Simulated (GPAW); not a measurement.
# MoS2: what the settings do to the optical spectrum, part 2 of 2

Aim: to see which settings the spectrum of MoS2 depends on, and what each costs. The cell comes from an older database entry, whose edges can differ from later determinations, mostly by under a per cent.

GPAW 26.7.0; DFT, PBE, plane-wave PAW (GPAW data sets), scalar-relativistic, RPA, optical limit.

So far. Step 4 (Scissors of 3 eV): ε∞ goes from 11.0 to 6.93 and the main peak goes from 3.00 to 6.00 eV, at about the same cost. Step 5 (ALDA kernel): ε∞ goes from 11.0 to 11.4 and the main peak goes from 3.00 to 2.81 eV, at 1.3 times the base run's time.

The database entry behind the starting cell differs from later determinations by our own check (about 0.3 % long), so it need not match the best structure at ambient conditions.

## Step 6: ALDA kernel with scissors of 0.5 eV (continued)

Level of this step: DFT, PBE, plane-wave PAW (GPAW data sets), scalar-relativistic, linear-response TDDFT with the ALDA kernel, optical limit (GPAW).

The runs together, line E ∥ x. The Im ε, E ∥ x by photon energy; read off at these points:

| photon energy (eV) | base run | ALDA kernel with scissors of 0.5 eV |
| --- | --- | --- |
| 0.00 | 0 | 0 |
| 0.50 | 0.151 | 0.0957 |
| 1.00 | 0.395 | 0.225 |
| 1.50 | 1.42 | 0.470 |
| 2.00 | 4.99 | 1.59 |
| 2.50 | 14.9 | 5.74 |
| 3.00 | 23.1 | 17.2 |
| 3.30 | 18.0 | 23.3 |
| 3.50 | 14.4 | 22.7 |
| 4.00 | 14.5 | 13.7 |
| 4.50 | 11.8 | 14.9 |
| 5.00 | 9.20 | 12.3 |
| 5.50 | 8.97 | 9.59 |
| 6.00 | 6.50 | 9.25 |
| 6.50 | 5.76 | 6.64 |
| 7.00 | 4.48 | 5.67 |
| 7.50 | 3.71 | 4.45 |
| 8.00 | 2.64 | 3.68 |
| 8.50 | 1.88 | 2.50 |
| 9.00 | 2.38 | 1.84 |
| 9.50 | 2.81 | 2.45 |
| 10.00 | 3.91 | 3.01 |
| 10.50 | 4.07 | 4.11 |
| 10.59 | 4.19 | 4.21 |
| 11.00 | 3.88 | 4.29 |
| 11.50 | 3.37 | 4.06 |
| 12.00 | 2.88 | 3.41 |
| 12.50 | 2.34 | 2.97 |
| 13.00 | 2.48 | 2.40 |
| 13.50 | 1.78 | 2.54 |

ε∞ goes from 11.0 to 10.2 and the main peak goes from 3.00 to 3.31 eV, at 1.3 times the base run's time. Kernel and scissors change together here, so their effects are mixed.

## Step 7: ALDA kernel with scissors of 1 eV

Contents of df.py:

```python
from gpaw.response.df import DielectricFunction

df = DielectricFunction('full.gpw', frequencies={'type': 'nonlinear', 'domega0': 0.03, 'omega2': 8},
                        ecut=70,
                        eta=0.12,
                        nbands=83,
                        eshift=1,
                        txt='df.txt')
for direction in ['x', 'z']:
    df.get_dielectric_function(xc='ALDA', direction=direction, filename=f'df_{direction}.csv')
```

On the command line:

```
$ OMP_NUM_THREADS=1 python df.py
```

Numbers of over 12 decimals in the logs are rounded to 6 here.

The log of the run:

```text
Using integrator: PointIntegrator
NonLinearFrequencyDescriptor(from 0.000 to 91.912 eV, 533 points)
Nonperiodic BCs:  [False False False]
Using integrator: PointIntegrator
NonLinearFrequencyDescriptor(from 0.000 to 91.912 eV, 533 points)
Nonperiodic BCs:  [False False False]

Calculating chi0 body with:
    Ground state adapter containing:
    Number of spins: 1
    Number of kpoints: 432
    Number of irreducible kpoints: 50
    Number of completely occupied states: 26
    Number of partially occupied states: 26

    Linear response parametrization:
    q_c: [0.0, 0.0, 0.0]
[...]
Calculating chi0 optical extensions with:
    Ground state adapter containing:
    Number of spins: 1
    Number of kpoints: 432
    Number of irreducible kpoints: 50
    Number of completely occupied states: 26
    Number of partially occupied states: 26

    Linear response parametrization:
    Number of frequency points: 533
    Planewave cutoff: 70.0
    Number of bands: 83
    Number of planewaves: 149
    Broadening (eta): 0.12
Integrating chi0 head and wings.

Symmetries of q_c:
    Direct symmetries (Uq -> q): 12
    Indirect symmetries (TUq -> q): 0
In total 12 allowed symmetries.

50 groups of equivalent kpoints. 88.425926% reduction.

Integral kind: spectral function wings
```

Wall time 2 min (1 thread of Arm Neoverse V1, shared host); peak memory 1.7 GiB.

Read-outs, printed or worked out from the files:

```
electronic dielectric constant ε∞, mean over x, y and z (by symmetry where fewer were run) : 9.328
main peak of Im epsilon, first axis                                                        : 3.815 eV
```

The runs together, line E ∥ x. The Im ε, E ∥ x by photon energy; read off at these points:

| photon energy (eV) | base run | ALDA kernel with scissors of 1 eV |
| --- | --- | --- |
| 0.000 | 0 | 0 |
| 0.250 | 0.0714 | 0.0305 |
| 0.500 | 0.151 | 0.0626 |
| 0.750 | 0.251 | 0.0981 |
| 1.000 | 0.395 | 0.139 |
| 1.250 | 0.652 | 0.190 |
| 1.500 | 1.42 | 0.257 |
| 1.750 | 3.41 | 0.350 |
| 2.000 | 4.99 | 0.495 |
| 2.250 | 9.46 | 0.769 |
| 2.500 | 14.9 | 1.61 |
| 2.750 | 20.7 | 3.81 |
| 3.000 | 23.1 | 5.78 |
| 3.250 | 19.2 | 10.8 |
| 3.500 | 14.4 | 17.2 |
| 3.750 | 13.5 | 22.6 |
| 3.807 | 13.3 | 23.3 |
| 4.000 | 14.5 | 22.8 |
| 4.250 | 13.8 | 17.8 |
| 4.500 | 11.8 | 13.7 |
| 4.750 | 11.0 | 13.6 |
| 5.000 | 9.20 | 14.8 |
| 5.250 | 9.42 | 14.2 |
| 5.500 | 8.97 | 12.3 |
| 5.750 | 7.36 | 11.3 |
| 6.000 | 6.50 | 9.61 |
| 6.250 | 5.86 | 9.90 |
| 6.500 | 5.76 | 9.26 |
| 6.750 | 5.07 | 7.53 |
| 7.000 | 4.48 | 6.65 |
| 7.250 | 4.22 | 5.87 |
| 7.500 | 3.71 | 5.68 |
| 7.750 | 3.53 | 4.96 |
| 8.000 | 2.64 | 4.48 |
| 8.250 | 2.06 | 4.21 |
| 8.500 | 1.88 | 3.69 |
| 8.750 | 2.12 | 3.38 |
| 9.000 | 2.38 | 2.51 |
| 9.250 | 3.12 | 1.99 |
| 9.500 | 2.81 | 1.85 |
| 9.750 | 3.70 | 2.13 |
| 10.000 | 3.91 | 2.45 |
| 10.250 | 3.89 | 3.26 |
| 10.500 | 4.07 | 3.01 |
| 10.591 | 4.19 | 3.33 |
| 10.750 | 3.96 | 3.95 |
| 11.000 | 3.88 | 4.11 |
| 11.250 | 4.12 | 4.08 |
| 11.500 | 3.37 | 4.29 |
| 11.750 | 2.76 | 4.10 |
| 12.000 | 2.88 | 4.08 |
| 12.250 | 2.68 | 4.28 |
| 12.500 | 2.34 | 3.41 |
| 12.750 | 2.35 | 2.84 |
| 13.000 | 2.48 | 2.97 |
| 13.250 | 2.23 | 2.75 |
| 13.500 | 1.78 | 2.40 |
| 13.750 | 1.83 | 2.44 |

ε∞ goes from 11.0 to 9.33 and the main peak goes from 3.00 to 3.81 eV, at 1.3 times the base run's time. Kernel and scissors change together here, so their effects are mixed.

## Step 8: Cost and result

Times are for 1 thread of Arm Neoverse V1, shared host. The series side by side:

| no. | run | electronic dielectric constant ε∞, mean over x, y and z (by symmetry where fewer were run) | main peak of Im epsilon, first axis (eV) | time | memory (GiB) |
| --- | --- | --- | --- | --- | --- |
| 1 | dielectric function, RPA | 11.05 | 2.999 | 94 s | 0.82 |
| 2 | scissors of 2 eV | 7.816 | 4.999 | 94 s | 0.82 |
| 3 | scissors of 3 eV | 6.935 | 6.004 | 91 s | 0.82 |
| 4 | ALDA kernel | 11.42 | 2.814 | 2 min | 1.7 |
| 5 | ALDA kernel with scissors of 0.5 eV | 10.24 | 3.313 | 2 min | 1.7 |
| 6 | ALDA kernel with scissors of 1 eV | 9.328 | 3.815 | 2 min | 1.7 |

## Step 9: Summary of results

```
electronic dielectric constant ε∞, mean over x, y and z (by symmetry where fewer were run) (RPA) : 11.0
main peak of Im epsilon, first axis                                                              : 3.00 eV
```

ε∞ moves most in “scissors of 3 eV” (-37 %), “scissors of 2 eV” (-29 %) and “ALDA kernel with scissors of 1 eV” (-16 %). Local fields change the static value along x from 14.62 to 13.63 (-7 %). Across the runs of step 8 the electronic dielectric constant ε∞, mean over x, y and z (by symmetry where fewer were run) runs from 6.93 (scissors of 3 eV) to 11.4 (ALDA kernel). In the base spectrum excitons and phonon-assisted transitions are missing; PBE gaps are as a rule too small, which pulls the onset down and ε∞ up. The sum runs over mesh points, so small or evenly spaced maxima can still be ripples of the mesh. In this version of GPAW the matrix elements of the optical limit are incomplete, which can lower ε − 1 by up to a tenth where first-row anions or d states rule, and shift it by more in d metals.

[Machine, clock and banner lines and Python warnings are left out of the logs.]

[Logs are printed without paths, hosts, clocks, repeated set-up lines and the standing remarks that a program may print on its own settings, such as how far it seeks lower states.]

[Hosts, paths, dates, database ids (printed as entryN), source tags and the programs' standing remarks are cut or masked in the printed files.]
